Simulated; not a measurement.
# B_O (+1) in a 80-atom cell of Al2O3 (R-3c)

One charge state (+1) of a substitutional impurity in Al2O3 (R-3c), run in a cell of 80 host atoms with 1 O taken out and 1 B put in.

Program: an electronic-structure code. Level of theory: plane-wave PAW DFT, PBEsol; relaxation and single points of a defect supercell at fixed charge in a uniform background. Results are calculated unless marked as measured.

## 1. The structure

The cell holds 80 atoms: 32 Al, 47 O and 1 B. Cell: a = 10.278 Å, b = 10.278 Å, c = 10.278 Å, α = 55.3°, β = 55.3°, γ = 55.3°. It derives from Al2O3 (space group R-3c). Nearest the centre at fractional (0.625, 0.278, 0.472): B49 at 0.00 Å, Al2 at 1.86 Å, Al41 at 1.86 Å, Al53 at 1.97 Å, Al54 at 1.97 Å, O16 at 2.53 Å, O80 at 2.53 Å, O58 at 2.62 Å. The cell carries charge +1.

Screening for the image-charge correction: ε∞ = (3.29, 3.29, 3.26), ε0 = (9.66, 9.66, 11.75), from a response run on this crystal (DFPT, PBEsol) at that run's own cell.

The cell's shortest repeat is 9.5 Å.

The total moment is held at 2 μB.

## 2. Relaxation, PBEsol

Random displacements of about 0.05 Å break the site symmetry at the start, so that the relaxation can reach a distorted minimum if there is one. Forces are taken at one point at (¼, ¼, ¼). The cell holds 1 electron fewer than the neutral one, with a uniform background that keeps it neutral on the whole. The moment is locked at 2 μB to get this spin state; other moments, where tried, are runs of their own.

The input, qp1_M2.relax/input.yaml:

```yaml
crystal:
  lattice:
    - [4.77330533, 2.75586912, 8.67524507]
    - [-4.77330533, 2.75586912, 8.67524507]
    - [0.0, -5.51173823, 8.67524507]
  atoms:
    - { symbol: Al, position: [0.3239766, 0.3239766, 0.3239766] }
    - { symbol: Al, position: [0.4260234, 0.4260234, 0.4260234] }
    - { symbol: Al, position: [0.0739766, 0.0739766, 0.0739766] }
    - { symbol: Al, position: [0.1760234, 0.1760234, 0.1760234] }
    - { symbol: O, position: [0.22208415, 0.02791585, 0.375] }
    - { symbol: O, position: [0.47208415, 0.125, 0.27791585] }
    - { symbol: O, position: [0.02791585, 0.375, 0.22208415] }
    - { symbol: O, position: [0.375, 0.22208415, 0.02791585] }
    - { symbol: O, position: [0.125, 0.27791585, 0.47208415] }
    - { symbol: O, position: [0.27791585, 0.47208415, 0.125] }
    - { symbol: Al, position: [0.3239766, 0.3239766, 0.8239766] }
    - { symbol: Al, position: [0.4260234, 0.4260234, 0.9260234] }
    - { symbol: Al, position: [0.0739766, 0.0739766, 0.5739766] }
    - { symbol: Al, position: [0.1760234, 0.1760234, 0.6760234] }
    - { symbol: O, position: [0.22208415, 0.02791585, 0.875] }
    - { symbol: O, position: [0.47208415, 0.125, 0.77791585] }
    - { symbol: O, position: [0.02791585, 0.375, 0.72208415] }
    - { symbol: O, position: [0.375, 0.22208415, 0.52791585] }
    - { symbol: O, position: [0.125, 0.27791585, 0.97208415] }
    - { symbol: O, position: [0.27791585, 0.47208415, 0.625] }
    - { symbol: Al, position: [0.3239766, 0.8239766, 0.3239766] }
    - { symbol: Al, position: [0.4260234, 0.9260234, 0.4260234] }
    - { symbol: Al, position: [0.0739766, 0.5739766, 0.0739766] }
    - { symbol: Al, position: [0.1760234, 0.6760234, 0.1760234] }
    - { symbol: O, position: [0.22208415, 0.52791585, 0.375] }
    - { symbol: O, position: [0.47208415, 0.625, 0.27791585] }
    - { symbol: O, position: [0.02791585, 0.875, 0.22208415] }
    - { symbol: O, position: [0.375, 0.72208415, 0.02791585] }
    - { symbol: O, position: [0.125, 0.77791585, 0.47208415] }
    - { symbol: O, position: [0.27791585, 0.97208415, 0.125] }
    - { symbol: Al, position: [0.3239766, 0.8239766, 0.8239766] }
    - { symbol: Al, position: [0.4260234, 0.9260234, 0.9260234] }
    - { symbol: Al, position: [0.0739766, 0.5739766, 0.5739766] }
    - { symbol: Al, position: [0.1760234, 0.6760234, 0.6760234] }
    - { symbol: O, position: [0.22208415, 0.52791585, 0.875] }
    - { symbol: O, position: [0.47208415, 0.625, 0.77791585] }
    - { symbol: O, position: [0.02791585, 0.875, 0.72208415] }
    - { symbol: O, position: [0.375, 0.72208415, 0.52791585] }
    - { symbol: O, position: [0.125, 0.77791585, 0.97208415] }
    - { symbol: O, position: [0.27791585, 0.97208415, 0.625] }
    - { symbol: Al, position: [0.8239766, 0.3239766, 0.3239766] }
    - { symbol: Al, position: [0.9260234, 0.4260234, 0.4260234] }
    - { symbol: Al, position: [0.5739766, 0.0739766, 0.0739766] }
    - { symbol: Al, position: [0.6760234, 0.1760234, 0.1760234] }
    - { symbol: O, position: [0.72208415, 0.02791585, 0.375] }
    - { symbol: O, position: [0.97208415, 0.125, 0.27791585] }
    - { symbol: O, position: [0.52791585, 0.375, 0.22208415] }
    - { symbol: O, position: [0.875, 0.22208415, 0.02791585] }
    - { symbol: B, position: [0.625, 0.27791585, 0.47208415] }
    - { symbol: O, position: [0.77791585, 0.47208415, 0.125] }
    - { symbol: Al, position: [0.8239766, 0.3239766, 0.8239766] }
    - { symbol: Al, position: [0.9260234, 0.4260234, 0.9260234] }
    - { symbol: Al, position: [0.5739766, 0.0739766, 0.5739766] }
    - { symbol: Al, position: [0.6760234, 0.1760234, 0.6760234] }
    - { symbol: O, position: [0.72208415, 0.02791585, 0.875] }
    - { symbol: O, position: [0.97208415, 0.125, 0.77791585] }
    - { symbol: O, position: [0.52791585, 0.375, 0.72208415] }
    - { symbol: O, position: [0.875, 0.22208415, 0.52791585] }
    - { symbol: O, position: [0.625, 0.27791585, 0.97208415] }
    - { symbol: O, position: [0.77791585, 0.47208415, 0.625] }
    - { symbol: Al, position: [0.8239766, 0.8239766, 0.3239766] }
    - { symbol: Al, position: [0.9260234, 0.9260234, 0.4260234] }
    - { symbol: Al, position: [0.5739766, 0.5739766, 0.0739766] }
    - { symbol: Al, position: [0.6760234, 0.6760234, 0.1760234] }
    - { symbol: O, position: [0.72208415, 0.52791585, 0.375] }
    - { symbol: O, position: [0.97208415, 0.625, 0.27791585] }
    - { symbol: O, position: [0.52791585, 0.875, 0.22208415] }
    - { symbol: O, position: [0.875, 0.72208415, 0.02791585] }
    - { symbol: O, position: [0.625, 0.77791585, 0.47208415] }
    - { symbol: O, position: [0.77791585, 0.97208415, 0.125] }
    - { symbol: Al, position: [0.8239766, 0.8239766, 0.8239766] }
    - { symbol: Al, position: [0.9260234, 0.9260234, 0.9260234] }
    - { symbol: Al, position: [0.5739766, 0.5739766, 0.5739766] }
    - { symbol: Al, position: [0.6760234, 0.6760234, 0.6760234] }
    - { symbol: O, position: [0.72208415, 0.52791585, 0.875] }
    - { symbol: O, position: [0.97208415, 0.625, 0.77791585] }
    - { symbol: O, position: [0.52791585, 0.875, 0.72208415] }
    - { symbol: O, position: [0.875, 0.72208415, 0.52791585] }
    - { symbol: O, position: [0.625, 0.77791585, 0.97208415] }
    - { symbol: O, position: [0.77791585, 0.97208415, 0.625] }
  host:
    repeats: [2, 2, 2]
    atoms:
      - { symbol: Al, position: [0.6479532, 0.6479532, 0.6479532] }
      - { symbol: Al, position: [0.8520468, 0.8520468, 0.8520468] }
      # ... 8 more atoms of the perfect host
total_charge: 1
basis:
  ecutwfc: 420
  xc_grid: 2
hamiltonian:
  xc: pbesol
  pseudopotentials: { kind: paw, paw: { folder: soft_1 }, xc_functional: pbe }
kpoints:
  mp_grid: { grid: [1, 1, 1], shift: [0.25, 0.25, 0.25] }
magnetization:
  spin_polarized: true
  initial_magnetization: 2
  spin_locking: { lock_magnetization: hard }
scf:
  occupations: { method: fixed }
  max_iter: 60
output:
  forces: true
  charged_corrections:
    epsilon: [3.29, 3.29, 3.26]
    static_epsilon: [9.66, 9.66, 11.75]
    defect_position: [0.625, 0.277916, 0.472084]
relax:
  f_tol: 0.02
  max_steps: 80
  random_displacement: { amplitude: 0.05, seed: 8209 }
checkpoint:
  write: "../qp1_M2.relax.run"
  compress: false
  write_wavefunctions: true
  write_every: 100000
```

Run with:

```bash
dft run input.yaml --threads 4 --pin off --max-ram 7536MiB --backend cpu --events-out ev --progress --plain --runs-dir out
```

Numbers of over 12 decimals in the logs are rounded to 6 here.

The program printed:

```text
[... repeated set-up lines and file paths are left out, and long positions are rounded to six places ...]
Engine: dft, aarch64-unknown-linux-gnu
Pseudopotentials: kind: paw
Pseudopotential: Al, paw, valence charge 3, recommended cutoff 420 eV (normal), soft_1/Al.paw
Pseudopotential: O, paw, valence charge 6, recommended cutoff 420 eV (normal), soft_1/O.paw
Pseudopotential: B, paw, valence charge 3, recommended cutoff 420 eV (normal), soft_1/B.paw
Functional definition: PBEsol
  exchange = pbesol_x
  correlation = pbesol_c
Crystal: 80 atoms, lattice volume = 684.717 Å³
Basis set: ecut = 420 eV, 13355 PW (Γ), exchange–correlation on 144×144×144 points (8 copies of the dense FFT grid, shifted against one another)
Bands: 271, of which v1, the nominal top of the filled ones, is band 190 counted from 1 (189 counted from 0)
Symmetry: 1 space group operations
k-points: 1
Non-local potential: Al, projectors of the file, l = 0: 2, l = 1: 2, l = 2: 1
Non-local potential: O, projectors of the file, l = 0: 2, l = 1: 2, l = 2: 1
Non-local potential: B, projectors of the file, l = 0: 2, l = 1: 2, l = 2: 1
PAW form: soft (Blöchl's): semilocal exchange-correlation on the pseudo side does not see the compensation charge
PAW frozen core: Al, regenerated for the run's functional, and the local potential with it (the file was generated under x = pbe(κ = 0.804, μ = 0.219515), c = pbe(β = 0.066725))
PAW frozen core: O, regenerated for the run's functional, and the local potential with it (the file was generated under x = pbe(κ = 0.804, μ = 0.219515), c = pbe(β = 0.066725))
PAW frozen core: B, regenerated for the run's functional, and the local potential with it (the file was generated under x = pbe(κ = 0.804, μ = 0.219515), c = pbe(β = 0.066725))
PAW one-centre angular grid: Al, 110 points (default); XC on 64 Gauss nodes
PAW one-centre angular grid: O, 110 points (default); XC on 64 Gauss nodes
PAW one-centre angular grid: B, 110 points (default); XC on 64 Gauss nodes
Initial density: superposition of atomic densities (chi_scale 0.1, normalization cell, long waves kept (reshape's long-wave potential 0.36 eV rms))
Starting moments: Σ|m| = 2 μB on 80 of 80 sites
Initial wavefunctions: pseudopotential atomic-orbital guess
Functional: x = pbesol(κ = 0.804, μ = 0.123457), c = pbesol(β = 0.046)
SCF iter   1: F=—  HF=-43448.464133 eV  |F-HF|=—  |Δ(HF+E_count)|=         —  Δρ=6.13e-2 (↑6.13e-2 ↓5.87e-2)  dr2=1.06e2  dr2_m=1.85e-1  M=2.000 μB ∫|m|=2.009 μB  β_m=0.30  ethr=3.10e-3  ⟨swp⟩=5.0  Hψ=1667  notcnv=0  defer=156
preconditioner: auto → Resta (q_TF=auto, 2.473 Å⁻¹)  ε∞=3.4  [insulator: Δε(μ)=0.063 eV  Ē_g=17.946 eV  n_scr=174 (ndim 8)  ℏωp=27.7 eV  f_vac=0.000  ε∞_Penn≈3.4]
spin=Collinear: Resta preconditioning applied to the charge; magnetization (m = ρ↑ − ρ↓) channel mixes plain (no charge-response kernel on spin).
SCF iter   2: F=—  HF=-43426.721895 eV  |F-HF|=—  |Δ(HF+E_count)|=    2.17e1  Δρ=3.14e-2 (↑3.14e-2 ↓3.05e-2)  dr2=2.56e1  dr2_m=3.69e-1  M=2.000 μB ∫|m|=2.061 μB  β_m=0.43  ethr=3.10e-3  ⟨swp⟩=3.0  Hψ=911  notcnv=0  defer=157
SCF iter   3: F=—  HF=-43420.194498 eV  |F-HF|=—  |Δ(HF+E_count)|=    6.53e0  Δρ=1.45e-2 (↑1.45e-2 ↓1.33e-2)  dr2=2.88e0  dr2_m=5.58e-2  M=2.000 μB ∫|m|=2.073 μB  β_m=0.53  ethr=3.10e-3  ⟨swp⟩=2.0  Hψ=814  notcnv=0  defer=157
SCF iter   4: F=—  HF=-43419.704463 eV  |F-HF|=—  |Δ(HF+E_count)|=   4.90e-1  Δρ=5.57e-3 (↑5.49e-3 ↓5.57e-3)  dr2=5.27e-1  dr2_m=1.63e-2  M=2.000 μB ∫|m|=2.078 μB  β_m=0.60  ethr=7.58e-4  ⟨swp⟩=2.5  Hψ=767  notcnv=0  defer=157
SCF iter   5: F=—  HF=-43419.669935 eV  |F-HF|=—  |Δ(HF+E_count)|=   3.45e-2  Δρ=1.16e-3 (↑1.08e-3 ↓1.16e-3)  dr2=3.63e-2  dr2_m=6.07e-4  M=2.000 μB ∫|m|=2.083 μB  β_m=0.68  ethr=1.39e-4  ⟨swp⟩=2.5  Hψ=782  notcnv=0  defer=157
SCF iter   6: F=—  HF=-43419.669383 eV  |F-HF|=—  |Δ(HF+E_count)|=   5.52e-4  Δρ=5.95e-4 (↑4.46e-4 ↓5.95e-4)  dr2=6.83e-3  dr2_m=1.33e-4  M=2.000 μB ∫|m|=2.077 μB  β_m=0.64  ethr=9.55e-6  ⟨swp⟩=2.5  Hψ=695  notcnv=0  defer=158
SCF iter   7: F=—  HF=-43419.669561 eV  |F-HF|=—  |Δ(HF+E_count)|=   1.78e-4  Δρ=1.85e-4 (↑1.50e-4 ↓1.85e-4)  dr2=5.71e-4  dr2_m=3.99e-5  M=2.000 μB ∫|m|=2.076 μB  β_m=0.81  ethr=1.80e-6  ⟨swp⟩=2.5  Hψ=821  notcnv=0  defer=158
SCF iter   8: F=—  HF=-43419.669809 eV  |F-HF|=—  |Δ(HF+E_count)|=   2.48e-4  Δρ=7.91e-5 (↑7.54e-5 ↓7.91e-5)  dr2=1.21e-4  dr2_m=2.65e-6  M=2.000 μB ∫|m|=2.075 μB  β_m=0.70  ethr=1.50e-7  ⟨swp⟩=2.0  Hψ=769  notcnv=0  defer=158
SCF iter   9: F=—  HF=-43419.669794 eV  |F-HF|=—  |Δ(HF+E_count)|=   1.51e-5  Δρ=2.03e-5 (↑2.03e-5 ↓1.81e-5)  dr2=7.57e-6  dr2_m=4.19e-7  M=2.000 μB ∫|m|=2.075 μB  β_m=0.75  ethr=2.63e-9  ⟨swp⟩=2.0  Hψ=1673  notcnv=0
SCF iter  10: F=-43419.669794 eV  HF=-43419.669795 eV  |F-HF|=4.22e-7  |Δ(HF+E_count)|=   4.66e-7  Δρ=6.86e-6 (↑5.91e-6 ↓6.86e-6)  dr2=8.59e-7  dr2_m=1.91e-8  M=2.000 μB ∫|m|=2.075 μB  ethr=1.99e-9  ⟨swp⟩=3.0  Hψ=1214  notcnv=0
SCF 1 converged in 10 iterations: F = -43419.669794 eV  dr2 = 8.59e-7
  greatest PAW one-centre occupation: 0.861 electrons in one spin orbital (limit 2), on the O atom at site 57 (counted from 0), in its partial waves of l = 0
[...]
relax step   9: F+E_penalty+E_count = -43424.05299827 eV  Δ(F+E_penalty+E_count) = -2.244e-2 eV  max|allowed force component| = 3.546e-1 eV/Å  Δτ_max = 0.1988 Å  (7 SCF iters, dr2 threshold 2.25e-5 eV, accepted)
relax step  10: F+E_penalty+E_count = -43424.17439469 eV  Δ(F+E_penalty+E_count) = -1.214e-1 eV  max|allowed force component| = 7.813e-1 eV/Å  Δτ_max = 0.1786 Å  (6 SCF iters, dr2 threshold 1.00e-4 eV, accepted)
relax step  11: F+E_penalty+E_count = -43424.57407246 eV  Δ(F+E_penalty+E_count) = -3.997e-1 eV  max|allowed force component| = 6.589e-1 eV/Å  Δτ_max = 0.1946 Å  (6 SCF iters, dr2 threshold 1.00e-4 eV, accepted)
relax step  12: F+E_penalty+E_count = -43424.56106851 eV  Δ(F+E_penalty+E_count) = +1.300e-2 eV  max|allowed force component| = 1.355e0 eV/Å  Δτ_max = 0.1790 Å  (6 SCF iters, dr2 threshold 1.00e-4 eV, rejected (line search))
relax step  13: F+E_penalty+E_count = -43424.66003522 eV  Δ(F+E_penalty+E_count) = -8.596e-2 eV  max|allowed force component| = 7.400e-1 eV/Å  Δτ_max = 0.0870 Å  (8 SCF iters, accepted)
relax step  14: F+E_penalty+E_count = -43424.69334008 eV  Δ(F+E_penalty+E_count) = -3.330e-2 eV  max|allowed force component| = 1.886e-1 eV/Å  Δτ_max = 0.0275 Å  (5 SCF iters, dr2 threshold 1.00e-4 eV, accepted)
relax step  15: F+E_penalty+E_count = -43424.69742648 eV  Δ(F+E_penalty+E_count) = -4.086e-3 eV  max|allowed force component| = 1.757e-2 eV/Å  Δτ_max = 0.0203 Å  (5 SCF iters, dr2 threshold 2.31e-6 eV, accepted)
[...]
relax step  16: F+E_penalty+E_count = -43424.69742659 eV  Δ(F+E_penalty+E_count) = -1.102e-7 eV  max|allowed force component| = 1.745e-2 eV/Å  Δτ_max = 0.0000 Å  (4 SCF iters, accepted)
NSCF: frozen V_eff on 1 k-points
the band table was solved once a step of the walk had ended and its energy, with any forces and stress, was formed, with the checks that follow a solve (2733 applications of the Hamiltonian). They found nothing against the state; [...]
SCF converged after 4 iterations
Magnetization: 2.0000 μB (191.0000 up, 189.0000 down)
Absolute magnetization: 2.0609 μB (∫|ρ↑−ρ↓|, with the PAW one-centre terms)
Spin contamination: 0.0055 ħ² per cell (⟨S²⟩ above its minimum at these occupations)
Per-site moments (μB) at R_I (Å): [(0.000113013, 0.760504), (0.027789, 0.760964), (0.000210647, 0.767744), [... 77 left out ...]
Free energy (F): -43424.697427 eV
Harris-Foulkes:  -43424.697427 eV  (|F-HF|=7.28e-11)
Internal energy: -43424.697427 eV  (E = F + TS)
E sigma→0 (E₀):  -43424.697427 eV
Fermi energy:    10.674031 (↑ 10.674031, ↓ 7.837998) eV
--- Per-component energies (eV) ---
  E_band       = 455.386847
  E_kinetic    = 8962.707659
  E_local      = -15590.533367  (includes V_loc(G=0)·N_el)
  E_nonlocal   = 2784.341838
  E_hartree    = 5916.693433
  E_xc         = -4632.880119
  E_vxc        = -5350.269041  (∫ρ·V_xc dr)
  E_paw        = -22096.490154  (= ΣΔE_a)
  E_vpaw       = -2184.284775  (= ΣTr[D̂ρ^β])
  E_aug_tail   = 0.037189  (compensation charges beyond the density's cutoff)
  E_ewald      = -18770.859599
  E_core_change = 2.285693  (= ΣΔE_core)
  E_smearing   = -0.000000  (= −TS)
  E_closure    = 0.000000  (closes the sum)
  E_deformation_potential = 18.612790  (in the stress; not in F)
  Σ components = -43424.697427   (vs F -43424.697427, Δ=0.00e0)
--- Forces (eV/Å), atoms counted from 1 ---
  atom   1  Al    -0.00154907    -0.00027369    -0.00335578
  atom   2  Al    -0.00544160    -0.00641277    -0.00110767
  [... 13 atoms left out ...]
  atom  16  O     -0.00384058     0.00167073     0.00439706
  [... 1 atom left out ...]
  atom  18  O      0.00248747     0.00338737     0.00664614
  [... 22 atoms left out ...]
  atom  41  Al     0.00254154    -0.01353878    -0.00765860
  [... 3 atoms left out ...]
  atom  45  O      0.00577483    -0.00520598    -0.01003323
  [... 3 atoms left out ...]
  atom  49  B      0.01567436    -0.01452911     0.00948965
  [... 3 atoms left out ...]
  atom  53  Al     0.00183267     0.01744623     0.00277102
  atom  54  Al    -0.00271562     0.00730641    -0.00341557
  [... 3 atoms left out ...]
  atom  58  O     -0.00080240    -0.00200955    -0.00190675
  [... 21 atoms left out ...]
  atom  80  O     -0.00797735     0.00817525    -0.00286458
  max |Σ_I F_I| component: 8.04e-6 eV/Å
--- Charged-cell corrections in eV (Makov–Payne, q = +1.000 e, ε = [9.660, 9.660, 11.750]) ---
  F (periodic)     = -43424.697427  (uncorrected; the corrections below are reported, never added to it)
  E_corr1          = +0.228800  (monopole, q²α_M/2ε̄L, of the cell on which ε is isotropic)
  F Makov-Payne    = -43424.468627  (F + E_corr1; no measured alignment; for a localised charge, not one spread in a band: unchecked)
  no potential alignment in this run, which stands beside a crystal: run the host's input off dft write-host-input, and read the two finished runs by dft place-levels (neither reads a slab, a wire or a sheet, whose cell leaves a vacuum)
--- Band table (eV) ---
  k-point 0 ↑: bands = ["-11.6238", "-11.2032", "-10.9272", "-10.6488", [... 263 left out ...] "20.4938", "20.5046", "20.5650", "20.6374"]
  k-point 0 ↓: bands = ["-11.5853", "-11.1337", "-10.8844", "-10.6404", [... 263 left out ...] "20.5170", "20.5381", "20.5967", "20.6697"]
--- Relaxed structure (16 steps of the walk, 15 accepted, 0 SCFs on fresh bases) ---
  F+E_penalty+E_count = -43424.69742659 eV   max|allowed force component| = 1.745e-2 eV/Å
  atoms:
    - { symbol: Al, position: [0.320048, 0.323887, 0.324108] }
    - { symbol: Al, position: [0.415299, 0.434451, 0.422399] }
    [... 13 atoms left out ...]
    - { symbol: O, position: [0.468332, 0.120436, 0.785753] }
    [... 1 atom left out ...]
    - { symbol: O, position: [0.364255, 0.222131, 0.532599] }
    [... 22 atoms left out ...]
    - { symbol: Al, position: [0.842707, 0.331625, 0.309996] }
    [... 3 atoms left out ...]
    - { symbol: O, position: [0.704612, 0.089837, 0.380176] }
    [... 3 atoms left out ...]
    - { symbol: B, position: [0.659899, 0.238964, 0.415060] }
    [... 3 atoms left out ...]
    - { symbol: Al, position: [0.543081, 0.067791, 0.605178] }
    - { symbol: Al, position: [0.684573, 0.167787, 0.673732] }
    [... 3 atoms left out ...]
    - { symbol: O, position: [0.879004, 0.221605, 0.527466] }
    [... 21 atoms left out ...]
    - { symbol: O, position: [0.778575, 0.964170, 0.634060] }
```

Run time: 4.2 min. Hardware: 4 threads of Arm Neoverse V1, shared host; peak memory 2.3 GiB; 16 min of CPU time.

The steps of the relaxation:

| step | energy less that of the first step (eV) | largest force component (eV/Å) |
| --- | --- | --- |
| 1 | 0.0000 | 5.5974 |
| 2 | -2.7642 | 3.0078 |
| 3 | -4.2938 | 0.5293 |
| 4 | -4.3431 | 0.1117 |
| 5 | -4.3505 | 0.0529 |
| 6 | -4.3521 | 0.0438 |
| 7 | -4.3571 | 0.0928 |
| 8 | -4.3608 | 0.1499 |
| 9 | -4.3832 | 0.3546 |
| 10 | -4.5046 | 0.7813 |
| 11 | -4.9043 | 0.6589 |
| 12 | -4.8913 | 1.3553 |
| 13 | -4.9902 | 0.7400 |
| 14 | -5.0235 | 0.1886 |
| 15 | -5.0276 | 0.0176 |
| 16 | -5.0276 | 0.0174 |

Relaxation step 12 was tried and not accepted.

The atoms that moved most (Å, from the sites as typed, ahead of the random displacement):

| atom | dx | dy | dz | length |
| --- | --- | --- | --- | --- |
| B49 | 0.354 | 0.303 | -0.531 | 0.707 |
| O45 | -0.377 | 0.094 | 0.430 | 0.579 |
| Al53 | -0.116 | -0.274 | -0.052 | 0.302 |
| Al41 | 0.055 | 0.150 | 0.107 | 0.192 |
| O47 | -0.090 | 0.049 | -0.087 | 0.134 |
| Al61 | 0.103 | -0.001 | -0.076 | 0.128 |
| Al2 | -0.090 | 0.014 | -0.052 | 0.105 |
| O78 | -0.089 | 0.031 | 0.000 | 0.095 |

The largest force component ends at 0.0174 eV/Å, within the tolerance of 0.02 eV/Å. The energy fell by 5.03 eV, counted from the randomly displaced start.

Neighbours of B49 at the end:

| atom | distance (Å) |
| --- | --- |
| O45 | 1.525 |
| Al41 | 2.040 |
| Al53 | 2.044 |
| Al2 | 2.139 |
| Al54 | 2.452 |
| O47 | 2.473 |
| O80 | 2.551 |
| O46 | 2.556 |

Among the atoms that came to bonding distance: O45–B49 1.52 Å (from 2.73).

(Part 1 of 2 ends here.)

[Logs are printed without paths, hosts, clocks, repeated set-up lines and the standing remarks that a program may print on its own settings, such as how far it seeks lower states.]

[Hosts, paths, dates, database ids (printed as entryN), source tags and the programs' standing remarks are cut or masked in the printed files.]

[A defect's name tells the site on which it was built; relaxed atoms can leave that site.]

[For some hosts the program warned that the k-mesh of the response run may be too coarse for force constants and the static dielectric constant; such warnings are not shown here.]
